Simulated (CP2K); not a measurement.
# Inner-shell spectrum of imidazole

Wanted: line positions and strengths at the N K edge of imidazole. Measured (gas-phase electron energy loss (literature), quoted in Core Shell Investigation of 2-nitroimidazole, pmc:6454003, 2019): pyridine-like N 1s → π* (here N5 (bonded to 2 C)) at 399.9 eV and pyrrole-like N–H 1s → π* (here N3 (bonded to 2 C and H)) at 402.3 eV.

Method: linear-response TDDFT with core-valence separation, all-electron GAPW, in CP2K 2026.2.

Report form: the programs' logs are mostly left out.

### 1. The structure

Bond lengths: C1–C2 1.375 Å, C2–N3 1.367 Å, N3–C4 1.366 Å, C1–N5 1.371 Å, C4–N5 1.313 Å, C1–H6 1.082 Å, C2–H7 1.080 Å, N3–H8 1.011 Å, C4–H9 1.082 Å. Angles: C1–C2–N3 105.0°, C1–C2–H7 132.5°, N3–C2–H7 122.5°, C2–C1–N5 110.7°, C2–C1–H6 128.0°, N5–C1–H6 121.3°, C2–N3–C4 107.5°, C2–N3–H8 126.6°, C4–N3–H8 125.9°, N3–C4–N5 111.5°, N3–C4–H9 122.6°, N5–C4–H9 125.9°, C1–N5–C4 105.3°.

### 2. Relaxing the start structure

The start structure is a rough guess, built from the bonding pattern.

Contents of run.inp:

```
&GLOBAL
  PROJECT mol
  RUN_TYPE GEO_OPT
  PRINT_LEVEL LOW
&END GLOBAL
&MOTION
  &GEO_OPT
    OPTIMIZER BFGS
    MAX_ITER 60
    MAX_FORCE 6.0E-4
    MAX_DR 6.0E-3
    RMS_DR 3.0E-3
  &END GEO_OPT
&END MOTION
&FORCE_EVAL
  &DFT
    BASIS_SET_FILE_NAME BASIS_MOLOPT_UZH
    POTENTIAL_FILE_NAME POTENTIAL_UZH
    CHARGE 0
    &MGRID
      CUTOFF 320
      REL_CUTOFF 40
    &END MGRID
    &SCF
      EPS_SCF 1.0E-6
      MAX_SCF 60
    &END SCF
    &XC
      &XC_FUNCTIONAL PBE
      &END XC_FUNCTIONAL
    &END XC
  &END DFT
  &SUBSYS
    &CELL
      ABC 11 11 11
      PERIODIC XYZ
    &END CELL
    &TOPOLOGY
      &CENTER_COORDINATES
      &END CENTER_COORDINATES
    &END TOPOLOGY
    &COORD
      C    -0.804800   -0.933100    0.078000
      C    -0.894600    0.410900   -0.197000
      N     0.389600    0.874600   -0.120700
      C     1.191100   -0.186400    0.191700
      N     0.496000   -1.293200    0.318100
      H    -1.605700   -1.660200    0.116300
      H    -1.730500    1.053600   -0.431900
      H     0.697000    1.826100   -0.267100
      H     2.262000   -0.092300    0.312700
    &END COORD
    &KIND C
      BASIS_SET TZV2P-MOLOPT-PBE-GTH-q4
      POTENTIAL GTH-PBE-q4
    &END KIND
    &KIND N
      BASIS_SET TZV2P-MOLOPT-PBE-GTH-q5
      POTENTIAL GTH-PBE-q5
    &END KIND
    &KIND H
      BASIS_SET TZV2P-MOLOPT-PBE-GTH-q1
      POTENTIAL GTH-PBE-q1
    &END KIND
  &END SUBSYS
&END FORCE_EVAL
```

Run with:

```sh
$ OMP_NUM_THREADS=2 cp2k.psmp -i run.inp -o run.out
```

Run time: 2.6 min. Hardware: 2 threads of Arm Neoverse V1, shared host; peak memory 0.75 GiB; 4.4 min of CPU time.

The optimisation converged. Bond lengths (Å): C1–C2 1.378, C1–N5 1.382, C2–N3 1.383, N3–C4 1.373, C4–N5 1.324, C–H 1.083 to 1.085, N–H 1.014.

### 3. N K edge, PBEh(45%), aug-cc-pVDZ

One atom of each bonding pattern is excited: N3 (bonded to 2 C and H) and N5 (bonded to 2 C).

Contents of run.inp:

```
&GLOBAL
  PROJECT mol
  RUN_TYPE ENERGY
  PRINT_LEVEL LOW
&END GLOBAL
&FORCE_EVAL
  &DFT
    BASIS_SET_FILE_NAME EMSL_BASIS_SETS
    POTENTIAL_FILE_NAME POTENTIAL
    AUTO_BASIS RI_XAS MEDIUM
    CHARGE 0
    &MGRID
      CUTOFF 300
      REL_CUTOFF 50
      NGRIDS 5
    &END MGRID
    &QS
      METHOD GAPW
    &END QS
    &POISSON
      PERIODIC NONE
      PSOLVER WAVELET
    &END POISSON
    &SCF
      SCF_GUESS ATOMIC
      EPS_SCF 1.0E-07
      MAX_SCF 60
    &END SCF
    &XC
      &XC_FUNCTIONAL
        &HYB_GGA_XC_PBEH
          _BETA 0.45
        &END HYB_GGA_XC_PBEH
      &END XC_FUNCTIONAL
      &HF
        FRACTION 0.45
        &MEMORY
          MAX_MEMORY 3600
        &END MEMORY
      &END HF
    &END XC
    &XAS_TDP
      &DONOR_STATES
        DEFINE_EXCITED BY_INDEX
        ATOM_LIST 3 5
        STATE_TYPES 1s 1s
        N_SEARCH 5
        LOCALIZE
      &END DONOR_STATES
      TAMM_DANCOFF T
      N_EXCITED 30
      GRID N 150 200
      &KERNEL
        RI_REGION 3
        &XC_FUNCTIONAL
          &HYB_GGA_XC_PBEH
            _BETA 0.45
          &END HYB_GGA_XC_PBEH
        &END XC_FUNCTIONAL
        &EXACT_EXCHANGE
          FRACTION 0.45
        &END EXACT_EXCHANGE
      &END KERNEL
    &END XAS_TDP
    &LOCALIZE
    &END LOCALIZE
  &END DFT
  &SUBSYS
    &CELL
      ABC 13 13 13
      PERIODIC NONE
    &END CELL
    &TOPOLOGY
      &CENTER_COORDINATES
      &END CENTER_COORDINATES
    &END TOPOLOGY
    &COORD
      C    -0.813101   -0.936268    0.078256
      C    -0.899683    0.409895   -0.203552
      N     0.398629    0.878971   -0.123239
      C     1.199601   -0.188869    0.197837
      N     0.496066   -1.302797    0.329066
      H    -1.618321   -1.662454    0.118202
      H    -1.733653    1.058655   -0.441641
      H     0.696930    1.836003   -0.276532
      H     2.273532   -0.093137    0.321603
    &END COORD
    &KIND C
      BASIS_SET aug-cc-pVDZ
      POTENTIAL ALL
    &END KIND
    &KIND N
      BASIS_SET aug-cc-pVDZ
      POTENTIAL ALL
    &END KIND
    &KIND H
      BASIS_SET aug-cc-pVDZ
      POTENTIAL ALL
    &END KIND
  &END SUBSYS
&END FORCE_EVAL
```

Wall time 68 s (2 threads); peak memory 1.6 GiB.

151 basis functions. The leading line of an atom is its first one with 35 % of the strongest within 2.5 eV of its lowest line over the strength cut. The first lines with a strength over 0.0015, states within 0.01 eV together:

```
                    atom  energy (eV)  states  strength, one atom
N3 (bonded to 2 C and H)       398.25       1              0.0355
                               399.19       1              0.0156
                               401.88       2              0.0049
                               402.39       1              0.0040
                               402.73       1              0.0035
                               403.07       1              0.0217
                               403.49       2              0.0052
      N5 (bonded to 2 C)       395.74       1              0.0515
                               398.48       1              0.0024
                               399.20       1              0.0026
                               401.16       2              0.0116
                               401.42       2              0.0026
                               401.64       1              0.0020
                               401.83       1              0.0029
```

On this uncorrected scale the thresholds (GW2X ionisation energy less its shift, from the run below) lie at N3 402.2 and N5 400.1 eV; lines above them are discretised continuum.

Broadened with Gaussians of full width 0.5 eV, alike atoms added (oscillator strength per eV; rows of zeros left out):

```
E (eV)    sum     N3     N5
395.25  0.007  0.000  0.007
395.50  0.051  0.000  0.051
395.75  0.096  0.000  0.096
396.00  0.046  0.000  0.046
396.25  0.006  0.000  0.006
397.75  0.004  0.004  0.000
398.00  0.034  0.034  0.000
398.25  0.069  0.066  0.003
398.50  0.038  0.033  0.005
398.75  0.011  0.008  0.003
399.00  0.024  0.020  0.004
399.25  0.034  0.028  0.006
399.50  0.012  0.010  0.003
399.75  0.001  0.001  0.000
400.75  0.004  0.000  0.004
401.00  0.018  0.001  0.017
401.25  0.027  0.003  0.024
401.50  0.019  0.004  0.016
401.75  0.022  0.009  0.013
402.00  0.023  0.012  0.012
402.25  0.027  0.010  0.017
402.50  0.040  0.012  0.029
402.75  0.049  0.022  0.027
403.00  0.068  0.043  0.025
403.25  0.054  0.034  0.019
403.50  0.034  0.021  0.013
403.75  0.028  0.022  0.006
404.00  0.028  0.024  0.004
404.25  0.031  0.023  0.008
404.50  0.034  0.019  0.015
404.75  0.031  0.022  0.009
405.00  0.021  0.018  0.002
405.25  0.018  0.014  0.004
405.50  0.022  0.008  0.013
405.75  0.019  0.004  0.015
406.00  0.013  0.005  0.008
```

### 4. GW2X correction, N K edge

Changed: GW2X switched on. The orbitals of the earlier run with this functional and basis are copied in, so most of the SCF is skipped.

Changes to run.inp since step 3:

```diff
@@ -24,3 +24,3 @@
     &SCF
-      SCF_GUESS ATOMIC
+      SCF_GUESS RESTART
       EPS_SCF 1.0E-07
@@ -63,2 +63,4 @@
       &END KERNEL
+      &GW2X
+      &END GW2X
     &END XAS_TDP
```

It took 22 s on 2 threads; peak memory 1.6 GiB; 36 s of CPU time.

The closing ENERGY line (-224.835 Ha) differs from the SCF total energy (-226.003 Ha); it is printed after the GW2X step and isn't used here.

Against PBEh(45%) in aug-cc-pVDZ, the leading lines move by +4.92 eV (N3, to 403.17) and +4.95 eV (N5, to 400.69).

```
atom  GW2X shift (eV)  core ionisation energy (eV)  leading line (eV)  term value (eV)
  N3             4.92                       407.13             403.17             3.96
  N5             4.95                       405.03             400.69             4.34
```

### 5. Another functional, N K edge

Changed: functional from PBEh(45%) to PBE.

Changes to run.inp since step 3:

```diff
@@ -30,12 +30,5 @@
       &XC_FUNCTIONAL
-        &HYB_GGA_XC_PBEH
-          _BETA 0.45
-        &END HYB_GGA_XC_PBEH
+        &PBE
+        &END PBE
       &END XC_FUNCTIONAL
-      &HF
-        FRACTION 0.45
-        &MEMORY
-          MAX_MEMORY 3600
-        &END MEMORY
-      &END HF
     &END XC
@@ -55,9 +48,5 @@
         &XC_FUNCTIONAL
-          &HYB_GGA_XC_PBEH
-            _BETA 0.45
-          &END HYB_GGA_XC_PBEH
+          &PBE
+          &END PBE
         &END XC_FUNCTIONAL
-        &EXACT_EXCHANGE
-          FRACTION 0.45
-        &END EXACT_EXCHANGE
       &END KERNEL
```

It took 57 s on 2 threads; peak memory 1.2 GiB; 90 s of CPU time.

For N3 and N5 the rule picks another line of the list in the two runs, so no shift is given.

### 6. Another basis, N K edge

Changed: basis from aug-cc-pVDZ to 6-31G*.

Changes to run.inp since step 3:

```diff
@@ -88,3 +88,3 @@
     &KIND C
-      BASIS_SET aug-cc-pVDZ
+      BASIS_SET 6-31G*
       POTENTIAL ALL
@@ -92,3 +92,3 @@
     &KIND N
-      BASIS_SET aug-cc-pVDZ
+      BASIS_SET 6-31G*
       POTENTIAL ALL
@@ -96,3 +96,3 @@
     &KIND H
-      BASIS_SET aug-cc-pVDZ
+      BASIS_SET 6-31G*
       POTENTIAL ALL
```

Elapsed: 38 s, on 2 threads; peak memory 1.2 GiB.

Against PBEh(45%) in aug-cc-pVDZ, the leading lines move by +0.15 eV (N3, to 398.40) and +0.05 eV (N5, to 395.79). The next line of N3 over the strength cut lies 1.59 eV higher, against 0.94.

```
                    atom  energy (eV)  states  strength, one atom
N3 (bonded to 2 C and H)       398.40       1              0.0343
                               399.99       1              0.0262
                               403.15       1              0.0080
                               403.56       1              0.0432
      N5 (bonded to 2 C)       395.79       1              0.0512
                               398.68       1              0.0026
                               400.66       1              0.0037
                               401.55       1              0.0095
```

### 7. Full TDDFT, N K edge

Changed: the Tamm–Dancoff approximation dropped. The orbitals of the earlier run with this functional and basis are copied in, so most of the SCF is skipped.

Changes to run.inp since step 3:

```diff
@@ -24,3 +24,3 @@
     &SCF
-      SCF_GUESS ATOMIC
+      SCF_GUESS RESTART
       EPS_SCF 1.0E-07
@@ -49,3 +49,3 @@
       &END DONOR_STATES
-      TAMM_DANCOFF T
+      TAMM_DANCOFF F
       N_EXCITED 30
```

Wall time 20 s (2 threads); peak memory 1.5 GiB; 34 s of CPU time.

Against PBEh(45%) in aug-cc-pVDZ, the leading lines stay where they were.

### 8. Another input, N K edge

In this try the input is made faulty on purpose, to show what that does.

Changes to run.inp since step 3:

```diff
@@ -24,3 +24,3 @@
     &SCF
-      SCF_GUESS ATOMIC
+      SCF_GUESS RESTART
       EPS_SCF 1.0E-07
@@ -59,5 +59,2 @@
         &END XC_FUNCTIONAL
-        &EXACT_EXCHANGE
-          FRACTION 0.45
-        &END EXACT_EXCHANGE
       &END KERNEL
```

The job ended after 20 s (2 threads; peak memory 1.5 GiB).

The input has a fault: exact exchange is left out of the kernel though the ground state has it. Against PBEh(45%) in aug-cc-pVDZ, the leading line moves by +5.21 eV, to 403.46 eV; the strength of N3's goes from 0.0355 to 0.0119, so the two may not be the same state. For N5 the rule picks another line of the list in the two runs, so no shift is given. The next line of N3 over the strength cut lies 0.64 eV higher, against 0.94.

Exact exchange in the kernel carries most of the electron–hole attraction. Without it the lines fall back towards bare orbital-energy differences, higher up and mixed.

```
                    atom  energy (eV)  states  strength, one atom
N3 (bonded to 2 C and H)       403.46       1              0.0119
                               404.10       1              0.0023
                               406.25       1              0.0024
                               407.37       1              0.0072
      N5 (bonded to 2 C)       401.21       1              0.0034
                               401.98       1              0.0015
                               402.50       1              0.0136
                               403.07       2              0.0024
```

### 9. The N K edge level by level

```
           level  exact exchange (%)  N3 (eV)  N5 (eV)
             PBE                   0  382.36*  381.12*
       PBEh(45%)                  45   398.25   395.74
PBEh(45%) + GW2X                  45   403.17   400.69
```

Leading lines; a star marks one with a weaker line over the strength cut below it.

### 10. Against the measurement, N K edge

Computed minus measured (eV); the lines are matched by atom and order, which is our assignment:

```
                level  pyridine-like N 1s → π* (here N5 (bonded to 2 C)), 399.9 eV  pyrrole-like N–H 1s → π* (here N3 (bonded to 2 C and H)), 402.3 eV
                  PBE                                                       -18.78                                                              -19.94
            PBEh(45%)                                                        -4.16                                                               -4.05
     PBEh(45%) + GW2X                                                        +0.79                                                               +0.87
    PBEh(45%), 6-31G*                                                        -4.11                                                               -3.90
PBEh(45%), full TDDFT                                                        -4.16                                                               -4.05
```

### 11. Results

```
N 1s ionisation energy, PBEh(45%) + GW2X  : N3 407.13 and N5 405.03 eV
N K edge, leading lines, PBEh(45%) + GW2X : N3 403.17 eV and N5 400.69 eV
```

What this shows: Against the measurement, PBEh(45%) + GW2X comes nearest (0.83 eV off in the mean); the measured separation of 2.40 eV is given as 1.24, 2.51 and 2.48 eV by the levels in order. One molecule doesn't rank the functionals. At PBEh(45%) + GW2X the leading lines run from N5 (bonded to 2 C) to N3 (bonded to 2 C and H) over 2.48 eV. Lines are vertical, at one geometry, with no vibrational structure. GW2X ionisation energies and lines can be off by 1 to 2 eV either way, and a good line position may hide errors that cancel. These values hold no scalar relativity, about 0.2 eV for N 1s. Rydberg lines, and the discretised continuum above threshold, depend on the basis and the box.

[Logs are printed without paths, hosts, clocks, repeated set-up lines and the standing remarks that a program may print on its own settings, such as how far it seeks lower states.]

[Hosts, paths, dates, database ids (printed as entryN), source tags and the programs' standing remarks are cut or masked in the printed files.]
